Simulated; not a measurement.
## Cost against accuracy in the optics of SiC (Moissanite 3C)

Aim: to see which settings the spectrum of SiC (Moissanite 3C) depends on, and what each costs.

Main program and level: unnamed code; DFT, PBE, plane-wave PAW, default files, scalar-relativistic, independent-particle optical response without local fields.

**What experiment says.**

“Infrared properties of SiC particles” (1999, arxiv:astro-ph/9903031) quotes from earlier work for SiC, 3C (beta, cubic zinc blende) (literature average; scatter up to 0.2): ε∞ (high-frequency dielectric constant) 6.49 [average of published experimental values; polytype label garbled in the row, 3C inferred …].

In doubt: masses and optical values from hybrid runs of this build are listed as unsure, which bears on optical spectra.

**1. The structure**

It takes space group F-43m (No. 216, cubic). The conventional cell has a = 4.358 Å, b = 4.358 Å, c = 4.358 Å, α = 90.00°, β = 90.00°, γ = 90.00°. Nearest to Si lie 4 C at 1.89 Å. C has 4 Si at 1.89 Å nearest. Farther neighbours are not listed.

**2. Spectrum**

The spectrum is a sum over vertical transitions between filled and empty bands at the fixed density, so many empty bands are needed.

input.yaml

```yaml
crystal:
  lattice:
    - [0.0, 2.179, 2.179]
    - [2.179, 0.0, 2.179]
    - [2.179, 2.179, 0.0]
  atoms:
    - { symbol: Si, position: [0.0, 0.0, 0.0] }
    - { symbol: C, position: [0.75, 0.75, 0.75] }
kpoints:
  mp_grid: { grid: [9, 9, 9] }
scf:
  occupations: { method: fixed }
hamiltonian:
  xc: pbe
  pseudopotentials: { kind: paw }
output:
  optics:
    e_range: [0, 20]
    de: 0.05
    sigma: 0.1
    nscf_kmesh: { grid: [10, 10, 10] }
    bands: { spectra_wanted_up_to: 20 }
```

On the command line:

```sh
> dft run input.yaml --threads 4 --pin off --max-ram 8192MiB --backend cpu --events-out ev --progress --plain --runs-dir out
```

Numbers of over 12 decimals in the logs are rounded to 6 here.

Log:

```text
[...]
Crystal: 2 atoms, lattice volume = 20.692 Å³
Basis set: ecut = 420 eV, 411 PW (Γ)
Bands: 8, of which v1, the nominal top of the filled ones, is band 4 counted from 1 (3 counted from 0)
[...]
Space group: F-43m (ITA 216), of the structure as read, at distance tolerance 2.7e-5 Å
k-points: 35 of 729 (time reversal used)
[...]
preconditioner: auto → none  [insulator: Δε(μ)=1.481 eV  Ē_g=14.040 eV  n_scr=0 (ndim 8)  ℏωp=23.1 eV  f_vac=0.000  ε∞_Penn≈3.7]
[...]
SCF 1 converged in 7 iterations: F = -887.156686 eV  dr2 = 2.98e-13
[...]
SCF converged after 7 iterations
Free energy (F): -887.156686 eV
[...]
Fermi energy:    9.479876 eV
[...]
(head of the table of spectra)
# eps_inf(xx yy zz) = 7.194714 7.194714 7.194714
# eps_inf_bands = all
# eps_inf_summed_bands(xx yy zz) = 7.169412 7.169412 7.169412
# eps_inf_completed(xx yy zz) = 7.194714 7.194714 7.194714
# k_sum = mesh_cells
# eps2_relative_error = 0.0013
# eps_inf_relative_error = 0.0038
# f_sum_n_eff(xx yy zz) = 6.793747 6.793747 6.793747 of n_electrons = 8.000000
# f_sum_n_eff_momentum_only(xx yy zz) = 7.918370 7.918370 7.918370
# n_bands = 16
# n_bands_set_by = photon_energy
# valid_up_to_ev = 28.595233
# evaluated_top_ev = 49.500000
# all_electron_strengths = true
# band_completion = completed
# lanczos_steps = 7
# wanted_up_to_ev = 20.000000
# change_inside_cells = 0.0009 (estimated)
```

Elapsed: 1.9 s, on 4 threads of Intel Xeon Platinum 8488C (Sapphire Rapids), shared host; peak memory 0.49 GiB.

Read-outs, printed or worked out from the files:

| Property | Result |
| --- | --- |
| electronic dielectric constant ε∞, mean over x, y and z (by symmetry where fewer were run) | 7.195 |
| absorption onset, first axis (α over 10⁴ cm⁻¹, or the direct gap if that lies higher) | 4.545 eV |
| main peak of Im epsilon, first axis | 6.871 eV |
| least direct gap on the mesh | 4.545 eV |
| bands summed | 16 |
| spectra valid up to | 28.60 eV |
| program's estimate of the k-sum error in Im epsilon | 0.13 % |
| electrons in the f-sum | 6.794 |

The Im ε, any direction has structure finer than the step of the table below, so its rows give means over 0.5 eV, whole bins alone (the curve runs from 0 to 20 eV). Peaks (eV: height): 6.85: 27.4, 8.15: 16.9.

Table of Im ε, any direction by photon energy; means over each step:

photon energy (eV), Im ε, any direction and a bar:
```
      4.0        0.0 
      4.5        0.6 #
      5.0        3.2 ####
      5.5        6.2 ########
      6.0       10.6 ##############
      6.5       19.2 #########################
      7.0       23.1 ##############################
      7.5        9.6 ############
      8.0       12.7 ################
      8.5       14.3 ###################
      9.0        9.9 #############
      9.5        7.7 ##########
     10.0        5.9 ########
     10.5        4.5 ######
     11.0        3.6 #####
     11.5        2.8 ####
     12.0        2.8 ####
     12.5        2.3 ###
     13.0        1.9 ##
     13.5        1.6 ##
     14.0        1.4 ##
     14.5        1.3 ##
     15.0        1.2 ##
     15.5        1.0 #
     16.0        0.8 #
     16.5        0.6 #
     17.0        0.5 #
     17.5        0.5 #
     18.0        0.4 #
     18.5        0.4 #
     19.0        0.3 
     19.5        0.3
```

**3. Base functional on a coarse mesh, 9×9×9**

A hybrid is affordable only on a coarse mesh and without interpolation, so the base functional is run as a yardstick in that way too.

input.yaml, the sections that differ from step 2:

```yaml
kpoints:
  mp_grid: { grid: [7, 7, 7] }
scf:
  occupations: { method: fixed }
  n_extra_bands: 12
output:
  optics:
    e_range: [0, 12]
    de: 0.05
    sigma: 0.2
    nscf_kmesh: { grid: [9, 9, 9] }
    kdotp_interpolation: "off"
    bands: scf
# crystal, hamiltonian: as in step 2
```

Log:

```text
[...]
Crystal: 2 atoms, lattice volume = 20.692 Å³
Basis set: ecut = 420 eV, 411 PW (Γ)
Bands: 16, of which v1, the nominal top of the filled ones, is band 4 counted from 1 (3 counted from 0)
[...]
k-points: 20 of 343 (time reversal used)
[...]
SCF 1 converged in 7 iterations: F = -887.153589 eV  dr2 = 5.83e-14
[...]
SCF converged after 7 iterations
Free energy (F): -887.153589 eV
[...]
Fermi energy:    9.482359 eV
[...]
(head of the table of spectra)
# eps_inf(xx yy zz) = 7.248252 7.248252 7.248252
# eps_inf_bands = summed_by_request
# eps_inf_summed_bands(xx yy zz) = 7.248252 7.248252 7.248252
# k_sum = mesh_points (output.optics.kdotp_interpolation: off)
# eps_inf_relative_error = 0.0211
# f_sum_n_eff(xx yy zz) = 6.807376 6.807376 6.807376 of n_electrons = 8.000000
# f_sum_n_eff_momentum_only(xx yy zz) = 7.936547 7.936547 7.936547
# n_bands = 16
# valid_up_to_ev = 28.534847
# evaluated_top_ev = 50.000000
# all_electron_strengths = true
```

Run time: 0.83 s. Hardware: 4 threads; peak memory 0.3 GiB.

This step gave:

```
electronic dielectric constant ε∞, mean over x, y and z (by symmetry where fewer were run) : 7.248
least direct gap on the mesh                                                               : 4.624 eV
spectra valid up to                                                                        : 28.53 eV
electrons in the f-sum                                                                     : 6.807
```

The sum runs over mesh points 0.28 Å⁻¹ apart with no interpolation, so peaks are partly noise of the mesh and static values carry its error.

The runs together. Table of Im ε by photon energy; read off at these points:

| photon energy (eV) | base run | base functional on a coarse mesh, 9×9×9 |
| --- | --- | --- |
| 4.00 | 0 | 1.5e-4 |
| 4.50 | 0.210 | 1.72 |
| 5.00 | 3.14 | 3.71 |
| 5.50 | 6.07 | 6.11 |
| 6.00 | 10.7 | 10.1 |
| 6.50 | 18.9 | 18.2 |
| 6.85 | 27.4 | 21.5 |
| 7.00 | 25.0 | 27.3 |
| 7.50 | 8.82 | 11.3 |
| 8.00 | 11.9 | 6.45 |
| 8.15 | 16.9 | 11.0 |
| 8.50 | 14.8 | 14.5 |
| 9.00 | 9.74 | 15.2 |
| 9.50 | 7.64 | 7.56 |
| 10.00 | 5.83 | 7.83 |
| 10.50 | 4.41 | 2.92 |
| 11.00 | 3.57 | 2.96 |
| 11.50 | 2.78 | 1.91 |
| 12.00 | 2.88 | 2.79 |
| 12.50 | 2.26 | - |
| 13.00 | 1.95 | - |
| 13.50 | 1.55 | - |
| 14.00 | 1.45 | - |
| 14.50 | 1.33 | - |
| 15.00 | 1.17 | - |
| 15.50 | 1.00 | - |
| 16.00 | 0.770 | - |
| 16.50 | 0.608 | - |
| 17.00 | 0.522 | - |
| 17.50 | 0.479 | - |
| 18.00 | 0.439 | - |
| 18.50 | 0.417 | - |
| 19.00 | 0.331 | - |
| 19.50 | 0.264 | - |
| 20.00 | 0.243 | - |

ε∞ goes from 7.19 to 7.25 and the least direct gap goes from 4.55 to 4.62 eV, in 43 % of the base run's time. The lines are 0.2 eV wide here and 0.1 eV there, which moves peaks by itself. This run lacks the estimate for the higher bands; the summed bands alone gave 7.17 in the other.

**4. Hybrid HSE06**

A hybrid functional mixes in exact exchange, which opens the gap towards quasiparticle values at a higher cost.

This step: DFT, HSE06, plane-wave PAW, default files, scalar-relativistic, independent-particle optical response without local fields.

Edit input.yaml of step 3 so:

```diff
@@ -14,3 +14,3 @@
 hamiltonian:
-  xc: pbe
+  xc: hse06
   pseudopotentials: { kind: paw }
@@ -22,3 +22,2 @@
     nscf_kmesh: { grid: [9, 9, 9] }
-    kdotp_interpolation: "off"
     bands: scf
```

Log:

```text
[...]
Crystal: 2 atoms, lattice volume = 20.692 Å³
Basis set: ecut = 420 eV, 411 PW (Γ)
Bands: 16, of which v1, the nominal top of the filled ones, is band 4 counted from 1 (3 counted from 0)
[...]
k-points: 20 of 343 (time reversal used)
[...]
SCF 3 converged in 6 iterations: F = -887.788975 eV  dr2 = 9.61e-13
[...]
Free energy (F): -887.788975 eV
[...]
Fermi energy:    8.873215 eV
[...]
(head of the table of spectra)
# eps_inf(xx yy zz) = 5.982297 5.982297 5.982297
# eps_inf_bands = summed_by_request
# eps_inf_summed_bands(xx yy zz) = 5.982297 5.982297 5.982297
# k_sum = mesh_points (a hybrid's exchange is known at the k-points alone)
# f_sum_n_eff(xx yy zz) = 7.693287 7.693287 7.693287 of n_electrons = 8.000000
# f_sum_n_eff_momentum_only(xx yy zz) = 7.007815 7.007815 7.007815
# n_bands = 16
# valid_up_to_ev = 16.984115
# evaluated_top_ev = 54.000000
# all_electron_strengths = true
```

Wall time 2 min (4 threads); peak memory 0.89 GiB; 7.8 min of CPU time.

Numbers from this step:

```
electronic dielectric constant ε∞, mean over x, y and z (by symmetry where fewer were run) : 5.982
least direct gap on the mesh                                                               : 5.803 eV
spectra valid up to                                                                        : 16.98 eV
electrons in the f-sum                                                                     : 7.693
```

The sum runs over mesh points 0.28 Å⁻¹ apart with no interpolation, so peaks are partly noise of the mesh and static values carry its error.

The runs together. Im ε against photon energy; read off at these points:

| photon energy (eV) | yardstick | hybrid HSE06 |
| --- | --- | --- |
| 4.000 | 1.5e-4 | 0 |
| 4.250 | 0.0770 | 0 |
| 4.500 | 1.72 | 0 |
| 4.750 | 2.03 | 0 |
| 5.000 | 3.71 | 0 |
| 5.250 | 7.51 | 1.0e-3 |
| 5.500 | 6.11 | 0.209 |
| 5.750 | 6.16 | 1.94 |
| 6.000 | 10.1 | 1.40 |
| 6.250 | 18.9 | 3.69 |
| 6.500 | 18.2 | 6.40 |
| 6.750 | 16 | 5.00 |
| 7.000 | 27.3 | 4.92 |
| 7.250 | 16.1 | 8.79 |
| 7.500 | 11.3 | 16.4 |
| 7.750 | 7.86 | 15.4 |
| 8.000 | 6.45 | 12.6 |
| 8.250 | 13.5 | 24.4 |
| 8.300 | 14.1 | 24.5 |
| 8.500 | 14.5 | 15.7 |
| 8.750 | 13.5 | 11.0 |
| 9.000 | 15.2 | 8.13 |
| 9.050 | 15.9 | 7.52 |
| 9.250 | 10.9 | 5.15 |
| 9.500 | 7.56 | 8.97 |
| 9.750 | 7.46 | 12.7 |
| 10.000 | 7.83 | 13.2 |
| 10.250 | 4.34 | 12.4 |
| 10.500 | 2.92 | 15.7 |
| 10.750 | 2.65 | 8.16 |
| 11.000 | 2.96 | 6.57 |
| 11.250 | 2.43 | 7.03 |
| 11.500 | 1.91 | 7.20 |
| 11.750 | 1.31 | 4.47 |
| 12.000 | 2.79 | 3.05 |

Against “base functional on a coarse mesh, 9×9×9”: ε∞ goes from 7.25 to 5.98 and the least direct gap goes from 4.62 to 5.80 eV, at 148 times that run's time.

**5. Functional LDA**

Another local or semilocal functional on the same cell shows how much of the result is the choice of functional.

This step: DFT, LDA, plane-wave PAW, default files, scalar-relativistic, independent-particle optical response without local fields.

input.yaml

```yaml
crystal:
  lattice:
    - [0.0, 2.179, 2.179]
    - [2.179, 0.0, 2.179]
    - [2.179, 2.179, 0.0]
  atoms:
    - { symbol: Si, position: [0.0, 0.0, 0.0] }
    - { symbol: C, position: [0.75, 0.75, 0.75] }
kpoints:
  mp_grid: { grid: [9, 9, 9] }
scf:
  occupations: { method: fixed }
hamiltonian:
  xc: lda
  pseudopotentials: { kind: paw }
output:
  optics:
    e_range: [0, 20]
    de: 0.05
    sigma: 0.1
    nscf_kmesh: { grid: [10, 10, 10] }
    bands: { spectra_wanted_up_to: 20 }
```

Log:

```text
[...]
Crystal: 2 atoms, lattice volume = 20.692 Å³
Basis set: ecut = 420 eV, 411 PW (Γ)
Bands: 8, of which v1, the nominal top of the filled ones, is band 4 counted from 1 (3 counted from 0)
[...]
k-points: 35 of 729 (time reversal used)
[...]
SCF 1 converged in 7 iterations: F = -852.194501 eV  dr2 = 1.06e-12
[...]
SCF converged after 7 iterations
Free energy (F): -852.194501 eV
[...]
Fermi energy:    9.244297 eV
[...]
(head of the table of spectra)
# eps_inf(xx yy zz) = 7.297273 7.297273 7.297273
# eps_inf_bands = all
# eps_inf_summed_bands(xx yy zz) = 7.271270 7.271270 7.271270
# eps_inf_completed(xx yy zz) = 7.297273 7.297273 7.297273
# k_sum = mesh_cells
# eps2_relative_error = 0.0015
# eps_inf_relative_error = 0.0038
# f_sum_n_eff(xx yy zz) = 6.763688 6.763688 6.763688 of n_electrons = 8.000000
# f_sum_n_eff_momentum_only(xx yy zz) = 7.929432 7.929432 7.929432
# n_bands = 16
# n_bands_set_by = photon_energy
# valid_up_to_ev = 28.489596
# evaluated_top_ev = 49.050000
# all_electron_strengths = true
# band_completion = completed
# lanczos_steps = 7
# wanted_up_to_ev = 20.000000
# change_inside_cells = 0.0010 (estimated)
```

It took 1.9 s on 4 threads; peak memory 0.51 GiB; 6.4 s of CPU time.

Numbers from this step:

| Item | Value |
| --- | --- |
| electronic dielectric constant ε∞, mean over x, y and z (by symmetry where fewer were run) | 7.297 |
| absorption onset, first axis (α over 10⁴ cm⁻¹, or the direct gap if that lies higher) | 4.510 eV |
| main peak of Im epsilon, first axis | 6.808 eV |
| least direct gap on the mesh | 4.510 eV |
| spectra valid up to | 28.49 eV |
| program's estimate of the k-sum error in Im epsilon | 0.15 % |
| electrons in the f-sum | 6.764 |

The Im ε has structure finer than the step of the table below, so its rows give means over 1 eV, whole bins alone (the curve runs from 0 to 20 eV). Peaks (eV: height): base run 6.8: 27.4, 8.2: 16.9; functional LDA 6.8: 27.9, 8.1: 17.2.

The runs together. The Im ε by photon energy; means over each step:

| photon energy (eV) | base run | functional LDA |
| --- | --- | --- |
| 3 | 0 | 0 |
| 4 | 0.00899 | 0.0206 |
| 5 | 3.15 | 3.49 |
| 6 | 10.9 | 12.0 |
| 7 | 20.0 | 19.5 |
| 8 | 12.5 | 13.2 |
| 9 | 10.3 | 9.74 |
| 10 | 5.93 | 5.68 |
| 11 | 3.59 | 3.44 |
| 12 | 2.66 | 2.61 |
| 13 | 1.91 | 1.85 |
| 14 | 1.43 | 1.41 |
| 15 | 1.17 | 1.14 |
| 16 | 0.793 | 0.754 |
| 17 | 0.532 | 0.520 |
| 18 | 0.441 | 0.439 |
| 19 | 0.335 | 0.320 |

ε∞ goes from 7.19 to 7.30, the least direct gap goes from 4.55 to 4.51 eV, the onset goes from 4.55 to 4.51 eV and the main peak goes from 6.87 to 6.81 eV, at about the same cost.

**6. Functional r2SCAN**

r2SCAN is a meta-GGA; through the kinetic-energy density it tends to open gaps somewhat over a GGA.

This step: DFT, r2SCAN, plane-wave PAW, default files, scalar-relativistic, independent-particle optical response without local fields.

Edit input.yaml of step 5 so:

```diff
@@ -13,3 +13,3 @@
 hamiltonian:
-  xc: lda
+  xc: r2scan
   pseudopotentials: { kind: paw }
```

Log:

```text
[...]
Crystal: 2 atoms, lattice volume = 20.692 Å³
Basis set: ecut = 500 eV, 531 PW (Γ), exchange–correlation on 96×96×96 points (64 copies of the dense FFT grid, shifted against one another)
Bands: 8, of which v1, the nominal top of the filled ones, is band 4 counted from 1 (3 counted from 0)
[...]
k-points: 35 of 729 (time reversal used)
[...]
SCF 1 converged in 9 iterations: F = -891.333666 eV  dr2 = 6.31e-13
[...]
SCF converged after 9 iterations
Free energy (F): -891.333666 eV
[...]
Fermi energy:    9.361508 eV
[...]
(head of the table of spectra)
# eps_inf(xx yy zz) = 6.538996 6.538996 6.538996
# eps_inf_bands = all
# eps_inf_summed_bands(xx yy zz) = 6.515395 6.515395 6.515395
# eps_inf_completed(xx yy zz) = 6.538996 6.538996 6.538996
# k_sum = mesh_cells
# eps2_relative_error = 0.0016
# eps_inf_relative_error = 0.0038
# f_sum_n_eff(xx yy zz) = 7.173318 7.173318 7.173318 of n_electrons = 8.000000
# f_sum_n_eff_momentum_only(xx yy zz) = 7.534604 7.534604 7.534604
# n_bands = 16
# n_bands_set_by = photon_energy
# valid_up_to_ev = 30.111569
# evaluated_top_ev = 52.200000
# all_electron_strengths = true
# band_completion = completed
# lanczos_steps = 7
# wanted_up_to_ev = 20.000000
# change_inside_cells = 0.0005 (estimated)
```

Wall time 2.8 s (4 threads); peak memory 0.56 GiB; 9.7 s of CPU time.

Numbers from this step:

- electronic dielectric constant ε∞, mean over x, y and z (by symmetry where fewer were run): 6.539
- absorption onset, first axis (α over 10⁴ cm⁻¹, or the direct gap if that lies higher): 5.046 eV
- main peak of Im epsilon, first axis: 7.484 eV
- least direct gap on the mesh: 5.046 eV
- spectra valid up to: 30.11 eV
- program's estimate of the k-sum error in Im epsilon: 0.16 %
- electrons in the f-sum: 7.173

(Part 1 of 2 ends here.)

[Logs are printed without paths, hosts, clocks, repeated set-up lines and the standing remarks that a program may print on its own settings, such as how far it seeks lower states.]

[Hosts, paths, dates, database ids (printed as entryN), source tags and the programs' standing remarks are cut or masked in the printed files.]
